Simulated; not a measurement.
# Effective band structure of MoIr, part 2 of 2

How much of the parent's band structure survives the superstructure in MoIr?

DFT, LDA, plane-wave PAW, default files, scalar-relativistic (the session's first sound run).

So far: Set-up; Effective bands.

## Step 2: Effective bands (continued)

ELF in the bc plane at fractional x = 0.250, with atoms of Ir and Mo within 0.2 Å of it. It is the smooth field of the valence electrons, not physical close to the nuclei.

Values, 24 rows by 14 columns, each cell a mean:
```
0.21 0.20 0.19 0.21 0.27 0.35 0.39 0.40 0.39 0.35 0.27 0.21 0.19 0.20
0.18 0.19 0.23 0.30 0.36 0.37 0.36 0.35 0.36 0.37 0.36 0.30 0.23 0.19
0.26 0.27 0.31 0.34 0.34 0.34 0.33 0.33 0.33 0.34 0.34 0.34 0.31 0.27
0.31 0.31 0.30 0.30 0.35 0.42 0.46 0.48 0.46 0.42 0.35 0.30 0.30 0.31
0.33 0.30 0.27 0.31 0.45 0.58 0.63 0.64 0.63 0.58 0.45 0.31 0.27 0.30
0.34 0.29 0.25 0.36 0.56 0.67 0.67 0.64 0.67 0.67 0.56 0.36 0.25 0.29
0.35 0.29 0.26 0.41 0.61 0.67 0.57 0.48 0.57 0.67 0.61 0.41 0.26 0.29
0.38 0.31 0.27 0.44 0.63 0.65 0.49 0.35 0.49 0.65 0.63 0.44 0.27 0.31
0.39 0.32 0.28 0.43 0.62 0.67 0.56 0.46 0.56 0.67 0.62 0.43 0.28 0.32
0.40 0.34 0.29 0.39 0.57 0.67 0.66 0.63 0.66 0.67 0.57 0.39 0.29 0.34
0.39 0.36 0.31 0.34 0.47 0.58 0.62 0.63 0.62 0.58 0.47 0.34 0.31 0.36
0.37 0.36 0.35 0.34 0.37 0.43 0.47 0.48 0.47 0.43 0.37 0.34 0.35 0.36
0.29 0.31 0.33 0.35 0.35 0.34 0.33 0.33 0.33 0.34 0.35 0.35 0.33 0.31
0.21 0.22 0.25 0.30 0.33 0.33 0.31 0.30 0.31 0.33 0.33 0.30 0.25 0.22
0.27 0.25 0.22 0.21 0.25 0.30 0.32 0.33 0.32 0.30 0.25 0.21 0.22 0.25
0.52 0.48 0.37 0.25 0.20 0.23 0.29 0.32 0.29 0.23 0.20 0.25 0.37 0.48
0.71 0.69 0.60 0.43 0.25 0.20 0.26 0.30 0.26 0.20 0.25 0.43 0.60 0.69
0.69 0.71 0.71 0.61 0.39 0.23 0.25 0.30 0.25 0.23 0.39 0.61 0.71 0.71
0.47 0.58 0.72 0.71 0.53 0.29 0.26 0.30 0.26 0.29 0.53 0.71 0.72 0.58
0.31 0.48 0.71 0.75 0.58 0.33 0.27 0.31 0.27 0.33 0.58 0.75 0.71 0.48
0.47 0.59 0.73 0.73 0.55 0.30 0.26 0.30 0.26 0.30 0.55 0.73 0.73 0.59
0.69 0.71 0.73 0.65 0.42 0.25 0.26 0.31 0.26 0.25 0.42 0.65 0.73 0.71
0.71 0.70 0.62 0.45 0.27 0.22 0.28 0.33 0.28 0.22 0.27 0.45 0.62 0.70
0.50 0.46 0.36 0.25 0.20 0.25 0.34 0.38 0.34 0.25 0.20 0.25 0.36 0.46
```
Columns run along b (2.8 Å), rows up along c (4.8 Å). Atoms in or near the plane, at fractional coordinates: Ir at (0.50, 0.67), Mo at (0.00, 0.17).

Electrostatic potential energy in the bc plane at fractional x = 0.250, with atoms of Ir and Mo within 0.2 Å of it. With pseudopotentials it is smooth inside the atoms' cores, unlike the true potential.

Ten even steps from '0' (-58 eV) to '9' (23 eV):
```
88899999999988
99999999999999
99999988899999
99998766678999
99986543456899
99975321235799
99863100013689
99853100013589
99853100013589
99864210124689
99975322235799
99987644467899
99999877789999
99999999999999
99999999999999
77899999999987
45678999998765
22457999997542
00246899986420
00035899985300
00025899985200
00136899986310
01247899987421
33468999998643
56789999999876
```
Columns run along b (2.8 Å; values clipped at the 3rd and 97th percentile), rows up along c (4.8 Å). Atoms in or near the plane, at fractional coordinates: Ir at (0.50, 0.67), Mo at (0.00, 0.17).

Valence density in the bc plane at fractional x = 0.250, with atoms of Ir and Mo within 0.2 Å of it. It is the smooth field of the valence electrons, not physical close to the nuclei.

Ten even steps from '_' (0.3 e/Å³) to '@' (9.0 e/Å³):
```
____________________________
____________________________
____________________________
____________......__________
________..::--==--::..______
______..::++######++::..____
______..==##@@@@@@##==..____
______..++%%@@@@@@%%++..____
______..==%%@@@@@@%%==..____
______..--**%%@@%%**--..____
________::==******==::______
__________..::--::..________
______________..____________
____________________________
____________________________
____________________________
::....__________________....
====::..______________..::==
****==::..__________..::==**
####**--..__________..--**##
####**==..__________..==**##
####++--..__________..--++##
**++==::______________::==++
----::..______________..::--
....______________________..
```
Columns run along b (2.8 Å), rows up along c (4.8 Å). Atoms in or near the plane, at fractional coordinates: Ir at (0.50, 0.67), Mo at (0.00, 0.17).

The spectra weight each projected shell by its atomic cross section (Dirac–Hartree–Slater) and angular factor, for linear light with the analyser at 0° from the polarisation. Broadening, on top of any smearing of the DOS itself: a Gaussian of 0.3 eV and a Lorentzian of 0.05 eV plus 0.08 times the binding energy (full widths), Fermi edge at 20 K. Curves are cut 10 eV under the photon energy, above any shell that the free atom's threshold puts out of reach, or at the lower edge of the window: 10.4 eV at 21.2 eV, 10.4 eV at 40.8 eV, 10.4 eV at 100 eV, 10.4 eV at 1486.7 eV and 10.4 eV at 5414.7 eV. A star in tables and legends marks shells that hold the states left over by the projection (1.7 % of the filled ones), a stand-in for orbitals that the files don't project on. Dipole terms alone, which is rough above 3 keV; no background, satellites or final-state effects.

Share of each shell in the spectrum's area (%), by photon energy:

```csv
shell,21.2 eV,40.8 eV,100 eV,1486.7 eV,5414.7 eV
Ir 6s,0.1,0.0,0.7,1.4,3.9
Ir 5d,47.7,69.8,97.4,77.7,88.7
Mo 5s,0.1,0.1,1.1,1.0,2.0
Mo 4d,51.8,30.0,0.8,19.7,5.1
```

Cross sections used, in Mb an electron:

```csv
shell,21.2 eV,40.8 eV,100 eV,1486.7 eV,5414.7 eV
Ir 6s,0.068,0.014,0.010,2.9e-4,3.2e-5
Ir 5d,4.0,3.0,0.13,0.0021,1.0e-4
Mo 5s,0.022,0.027,0.014,2.2e-4,1.8e-5
Mo 4d,5.0,1.6,0.021,8.4e-4,1.1e-5
```

States with weight above 0.08 nearest the zero at Γ of the zone, within the window kept, -9.0 to 3.4 eV (levels that the program groups as degenerate share a row):

```csv
E (eV),"weight, total"
-2.33,0.79
-2.32,0.93
-1.98,0.08
-1.64,0.92
-1.35,0.94
-1.16,0.32
-1.01,0.89
-0.88,0.18
-0.45,0.95
1.00,0.98
```

States with weight above 0.08 nearest the zero at M of the zone, within the window kept, -9.0 to 3.4 eV (levels that the program groups as degenerate share a row):

```csv
E (eV),"weight, total"
-2.82,0.50
-1.95,0.50
-1.80,0.50
-1.46,0.50
-1.16,0.50
-0.99,0.50
-0.42,0.50
1.88,0.50
2.20,0.50
2.35,0.50
```

States with weight above 0.08 nearest the zero at K of the zone, within the window kept, -9.0 to 3.4 eV (levels that the program groups as degenerate share a row):

```csv
E (eV),"weight, total"
-2.41,0.53
-2.37,0.65
-2.23,0.13
-1.07,0.66
-0.59,0.15
-0.54,0.14
0.88,0.48
1.55,0.10
2.27,0.58
2.41,0.80
```

States with weight above 0.08 nearest the zero at A of the zone, within the window kept, -9.0 to 3.4 eV (levels that the program groups as degenerate share a row):

```csv
E (eV),"weight, total"
-5.83,0.57
-4.68,0.33
-2.65,1.87
-2.47,1.84
-1.97,1.69
-0.85,0.47
0.74,0.33
1.57,1.65
2.02,1.41
3.29,0.28
```

At the Fermi level the DOS is 2.87 states/eV a cell, and on the broadened curves Mo 4d holds 54 % of the total there.

## Step 3: With spin–orbit coupling

This step: DFT, LDA, plane-wave PAW, default files, with spin-orbit coupling.

Spin–orbit coupling splits and shifts levels of heavy atoms, so the bands are solved again with spinors.

The input, input.yaml:

```yaml
crystal:
  lattice:
    - [4.429, 0.0, 0.0]
    - [0.0, 2.752, 0.0]
    - [0.0, 0.0, 4.804]
  atoms:
    - { symbol: Ir, position: [0.75, 0.5, 0.333] }
    - { symbol: Ir, position: [0.25, 0.5, 0.667] }
    - { symbol: Mo, position: [0.75, 0.0, 0.833] }
    - { symbol: Mo, position: [0.25, 0.0, 0.167] }
kpoints:
  mp_grid: { grid: [8, 12, 8] }
scf:
  occupations: { method: fermi_dirac, width: 0.05 }
  n_extra_bands: 20
hamiltonian:
  xc: lda
  pseudopotentials: { kind: paw_fr }
output:
  forces: true
  stress: true
  eigenstates:
    kpoints:
      - [0.0, 0.0, 0.0]
      - [0.0, 0.04154433, 0.04187033]
      - [0.0, 0.08308867, 0.08374067]
      - [0.0, 0.124633, 0.125611]
      - [0.0, 0.16617733, 0.16748133]
      - [0.0, 0.20772167, 0.20935167]
      # [... 48 more points ...]
      - [0.5, 0.36005117, -0.0788535]
      - [0.5, 0.332355, 0.004887]
    e_range: [-9.0, 4.0]
    unfold: { supercell_matrix: [[0, 0, 1], [1, 0, 0], [1, 2, 0]] }
magnetization:
  noncollinear: true
  spin_orbit: true
```

Launch:

```console
$ dft run input.yaml --threads 4 --pin off --max-ram 8192MiB --backend cpu --events-out ev --progress --plain --runs-dir out
```

Numbers of over 12 decimals in the logs are rounded to 6 here.

Output:

```text
[...]
non-collinear run that drives no moment, with spin-orbit: no starting moment large enough to seed its density (crystal.atoms[].spin), no starting occupations that ask for one, no magnetisation constraint and no magnetic field, so the semilocal B_xc is pinned to zero
Crystal: 4 atoms, lattice volume = 58.554 Å³
Basis set: ecut = 420 eV, 1143 PW (Γ)
Bands: 82, of which v1, the nominal top of the filled ones, is band 62 counted from 1 (61 counted from 0)
Symmetry: 8 space group operations + 8 with time reversal
[...]
k-points: 175 of 768
Projection manifold: j_resolved (fully-relativistic pseudo-atomic orbitals)
[...]
SCF iter   1: F=—  HF=-33080.076219 eV  |F-HF|=—  |Δ(HF+E_count)|=         —  Δρ=1.10e-1  dr2=1.16e1  dr2_m=0.00e0 (ungated)  ethr=3.10e-3  |M|=0.00e0 ∫|m|=0.00e0 μB  |m|>n=0.0e0 m-floor=0.0e0 τ_xc=0.0e0  β_m=0.30  ⟨swp⟩=5.2  Hψ=29743  notcnv=0  defer=562
[...]
spin=Noncollinear: Kerker preconditioning applied to the charge; magnetization (m_x, m_y, m_z) channels mix plain (no charge-response kernel on spin).
SCF iter   2: F=—  HF=-33078.332130 eV  |F-HF|=—  |Δ(HF+E_count)|=    1.74e0  Δρ=6.69e-2  dr2=3.10e0  dr2_m=0.00e0 (ungated)  ethr=3.10e-3  |M|=0.00e0 ∫|m|=0.00e0 μB  |m|>n=0.0e0 m-floor=0.0e0 τ_xc=0.0e0  β_m=0.46  ⟨swp⟩=2.1  Hψ=10318  notcnv=0  defer=1924
[...]
SCF iter   9: F=-33077.381876 eV  HF=-33077.381876 eV  |F-HF|=2.87e-9  |Δ(HF+E_count)|=   6.95e-9  Δρ=2.27e-6  dr2=3.90e-9  dr2_m=0.00e0 (ungated)  ethr=1.61e-10  |M|=0.00e0 ∫|m|=0.00e0 μB  |m|>n=0.0e0 m-floor=0.0e0 τ_xc=0.0e0  ⟨swp⟩=10.7  Hψ=32867  notcnv=0
SCF 1 converged in 9 iterations: F = -33077.381876 eV  dr2 = 3.90e-9
[...]
NSCF: frozen V_eff on 56 k-points
SCF converged after 9 iterations
Magnetization: |M| = 0.0000 μB,  M = (+0.0000, +0.0000, +0.0000) μB
Absolute magnetization: 0.0000 μB (∫|m|)
  site 0: m = (+0.0000, +0.0000, +0.0000) μB, |m| = 0.0000 μB  (R = 1.12 Å)
  site 1: m = (+0.0000, +0.0000, +0.0000) μB, |m| = 0.0000 μB  (R = 1.12 Å)
  site 2: m = (+0.0000, +0.0000, +0.0000) μB, |m| = 0.0000 μB  (R = 1.12 Å)
  site 3: m = (+0.0000, +0.0000, +0.0000) μB, |m| = 0.0000 μB  (R = 1.12 Å)
Free energy (F): -33077.381876 eV
[...]
Internal energy: -33077.361309 eV  (E = F + TS)
E sigma→0 (E₀):  -33077.371592 eV
Entropy (-TS):   -0.020567 eV (-5.142 meV/atom)
Fermi energy:    23.051665 eV
[...]
--- Forces (eV/Å), atoms counted from 1 ---
  atom   1  Ir     0.00000000     0.00000000    -0.61605909
  atom   2  Ir     0.00000000     0.00000000     0.61605909
  atom   3  Mo     0.00000000     0.00000000    -0.22213677
  atom   4  Mo     0.00000000     0.00000000     0.22213677
  max |Σ_I F_I| component: 2.78e-17 eV/Å
--- Stress (GPa, compression-positive) ---
       -8.961311       0.000000       0.000000
        0.000000      -8.729461       0.000000
        0.000000       0.000000      -7.010173
  P = ⅓ Tr σ = -8.2336 GPa (-82.336 kbar)
--- Band table (eV; the first three rows and the last of 175) ---
  k-point 0: bands = [... 58 lower, 22.1420, 22.1420, 22.1855, 22.1855, 22.6982, 22.6982, 23.9885, 23.9885, ... 16 higher]
  k-point 1: bands = [... 58 lower, 22.0573, 22.0573, 22.1721, 22.1721, 22.5765, 22.5765, 23.3673, 23.3673, ... 16 higher]
  k-point 2: bands = [... 58 lower, 21.9259, 21.9259, 22.1282, 22.1282, 22.1743, 22.1743, 22.7842, 22.7842, ... 16 higher]
  k-point 174: bands = [... 58 lower, 23.5811, 23.5811, 24.2087, 24.2087, 24.2087, 24.2087, 25.1551, 25.1551, ... 16 higher]
```

Run time: 51 s. Hardware: 4 threads of Intel Xeon Platinum 8488C (Sapphire Rapids), shared host; peak memory 1.6 GiB.

This step gave:

```yaml
free_energy: -33077.3819 eV
energy_at_zero_smearing: -33077.3716 eV
smearing_term_ts: 0.02057 eV
fermi_energy: 23.05 eV
pressure: -8.234 GPa
```

A(k,E), total over k along the path and E. Zero: Fermi level.

Ten even steps from '_' (0.05 eV⁻¹) to '@' (6.30 eV⁻¹), each cell a mean:
```
::........--::::--::::----......::............--++==::------
++--::..::--::::--++======::::--==++++::..--++++----......::
....__..--====--------..----......::::++**++--::++--------::
______..==::..::......::..::..________--********::..::....::
::____----______..............__..--..--....::....--====____
::....==..__________....::::....::::--......__..--==++====..
--==**--____....__..__..::++++==--====::__..::----++----::--
**%%##==--------::::....::--####****==::::..::--++--..::::::
####==----====--::::::::::--++%%##**++--::--++==--::----::::
##**++----======--..::--======########%%##**==--::..__::::..
++==++====--::----==----::--==++++**%%@@@@##==::..______====
====------::::::++====--..::----------++##**==--..______::--
__..--==::::::::--------------::..__......--++--..______--==
____..--::______..++++==--==::____________..--****==--==++++
______..--......==++++**##==..________....::::::::==++==::==
____..::::====++==::::++++----..__________..::--........====
....::::--====++==--::..::::............::::::====--::====..
..::....--====::__________....::............==::--++**==____
::____::..________________..____::::::::::==..____....______
____....____________________..________::--..________________
____::______________________....____..::____________________
__::__________________________::....::______________________
```
Columns: k along the path (Å⁻¹) from 0 to 6.37 (not evenly spaced); rows upwards: E (eV) from -8.7 to 3.36.

Peaks of A(k,E) at the labelled points: for each region the eleven nearest the zero at most, each over 6 % of that point's highest, and the highest may be left out; weight and spread sum the levels within three half widths or 0.3 eV, so near peaks share levels. Peaks of the spectral function, the first 40 of 57 rows:

```csv
point,weight on,E (eV),A (1/eV),weight near the peak,rms spread of levels (eV)
Γ,total,-6.66,2.712,1.76,0.127
Γ,total,-5.58,1.061,0.557,0.015
Γ,total,-2.62,4.236,4.693,0.345
Γ,total,-1.98,6.425,4.769,0.23
Γ,total,-1.14,5.88,4.732,0.144
Γ,total,-0.36,3.909,4.088,0.274
Γ,total,0.94,3.377,1.938,0
Γ,total,2.42,4.097,3.821,0.174
Γ,total,2.62,4.109,3.821,0.174
M,total,-6.08,4.398,4,0.243
M,total,-5.58,3.148,5,0.376
M,total,-5.36,3.242,3,0.199
M,total,-3.62,1.869,1,0
M,total,-2.82,1.983,1,0
M,total,-1.98,2.604,3,0.225
M,total,-1.5,3.51,5,0.361
M,total,-1.26,3.381,4,0.266
M,total,-0.44,2.053,2,0.284
M,total,1.96,3.212,3,0.223
M,total,2.38,2.31,3,0.223
K,total,-5.54,3.189,1.84,0
K,total,-4.2,5.131,4.435,0.151
K,total,-3.4,3.189,2.618,0.258
K,total,-2.84,3.229,4.685,0.387
K,total,-2.54,3.764,3.768,0.258
K,total,-1.04,2.488,1.692,0.136
K,total,0.88,1.774,0.967,0
K,total,2.44,5.63,4.337,0.114
K,total,3.28,1.678,0.81,0
A,total,-7.16,4.63,2.853,0
A,total,-5.88,2.096,1.184,0
A,total,-4.78,1.434,0.754,0
A,total,-2.76,7.745,7.114,0.164
A,total,-2.48,7.862,10.55,0.36
A,total,-1.94,6.532,6.904,0.271
A,total,-0.82,2.046,1.034,0
A,total,0.7,1.453,0.621,0
A,total,1.6,6.15,6.152,0.229
A,total,2.02,5.441,6.152,0.229
A,total,3.28,1.14,0.579,0
```

Levels are drawn here with a half width of 0.2 eV, so heights of A(k,E) don't compare between steps with other widths.

## Step 4: Another try

In this try the input is made faulty on purpose, to show what that does.

This step: DFT, LDA, plane-wave PAW, default files, scalar-relativistic; changed: scf.max_iter = 100.

input.yaml, the sections that differ from step 3:

```yaml
scf:
  n_extra_bands: 10
  max_iter: 100
hamiltonian:
  xc: lda
  pseudopotentials: { kind: paw }
output:
  forces: true
  stress: true
  eigenstates:
    kpoints:
      - [0.0, 0.0, 0.0]
      - [0.0, 0.124633, 0.125611]
      - [0.0, 0.249266, 0.251222]
      - [0.0, 0.373899, 0.376833]
      - [0.0, 0.498532, -0.497556]
      - [0.0, 0.4154435, -0.2463345]
      # [... 10 more points ...]
      - [0.5, 0.4154435, -0.2463345]
      - [0.5, 0.332355, 0.004887]
    e_range: [-9.0, 4.0]
    unfold: { supercell_matrix: [[0, 0, 1], [1, 0, 0], [1, 2, 0]] }
# crystal, kpoints: as in step 3
# magnetization: removed
```

Output:

```text
Error: YAML parse error: `scf.occupations.method` is required: fixed only where the cell keeps a band gap throughout the run, explicit beside scf.occupations.values (under evaluate: without them), else a smearing such as fermi_dirac (scf.occupations.width is optional; its entry in the input reference gives the default)
```

The job ended after 0.03 s (4 threads; peak memory 0.04 GiB).

The run ended with an error.

The program's message: “Error: YAML parse error: `scf.occupations.method` is required: fixed only where the cell keeps a band gap throughout the run, explicit beside scf.occupations.values (under evaluate: without them), els …”

The change that led to it: scf.occupations = null.

## Step 5: Summary of results

* least gap of the main run, on its meshes and path: under 0.05 eV or none
* weight of the stored levels near the edges (6 eV each way at most) held by levels of under half a state: 18 %, in 6.6 levels a point
* strongest listed peak within 13 eV of the zero, at 1486.7 eV: 2.0 eV binding, mostly Ir 5d
* strongest listed peak within 13 eV of the zero, at 21.2 eV: 2.0 eV binding, mostly Mo 4d
* Ir 5d centre of the filled part: -3.32 eV (7.8 states an atom)

What this shows: In MoIr, 55 % of the unfolded weight of the stored levels near the edges (6 eV each way at most) lies in levels of weight 0.8 or more, which follow one band of the small cell, and 18 % in levels under 0.5; close or degenerate levels can share a band's weight without a visible splitting, and the cell has no clear gap on its mesh. At 21.2 eV the valence spectrum has its highest listed peaks within 9.95 eV at 0.6 eV (Mo 4d), 1.1 eV (Mo 4d), 2.0 eV (Mo 4d), 3.6 eV (Ir 5d) and 4.3 eV (Ir 5d). At 1486.7 eV the valence spectrum has its highest listed peaks within 9.95 eV at 1.1 eV (Ir 5d), 2.0 eV (Ir 5d) and 4.3 eV (Ir 5d). The shell named is the one with most of the intensity, cross sections included, not always the one with most states there. The cell isn't relaxed at this level (forces up to 0.64 eV/Å). The small cell is a construct: the lattice that results if the sites told apart by the superstructure are taken as alike. No such crystal need exist. Point labels of the unfolded spectra are those of the small cell's ideal zone; band tables of other cells use their own zones, and a strained cell shifts the points a little. In an ordered cell, fractional weights come from the new period, which folds the small cell's bands onto each other and mixes them.

[Logs are printed without paths, hosts, clocks, repeated set-up lines and the standing remarks that a program may print on its own settings, such as how far it seeks lower states.]

[Hosts, paths, dates, database ids (printed as entryN), source tags and the programs' standing remarks are cut or masked in the printed files.]

[Maps of the electrostatic potential energy from the program leave out the sawtooth potential of an applied field or a dipole correction, so their vacuum need not be flat; work functions include it.]
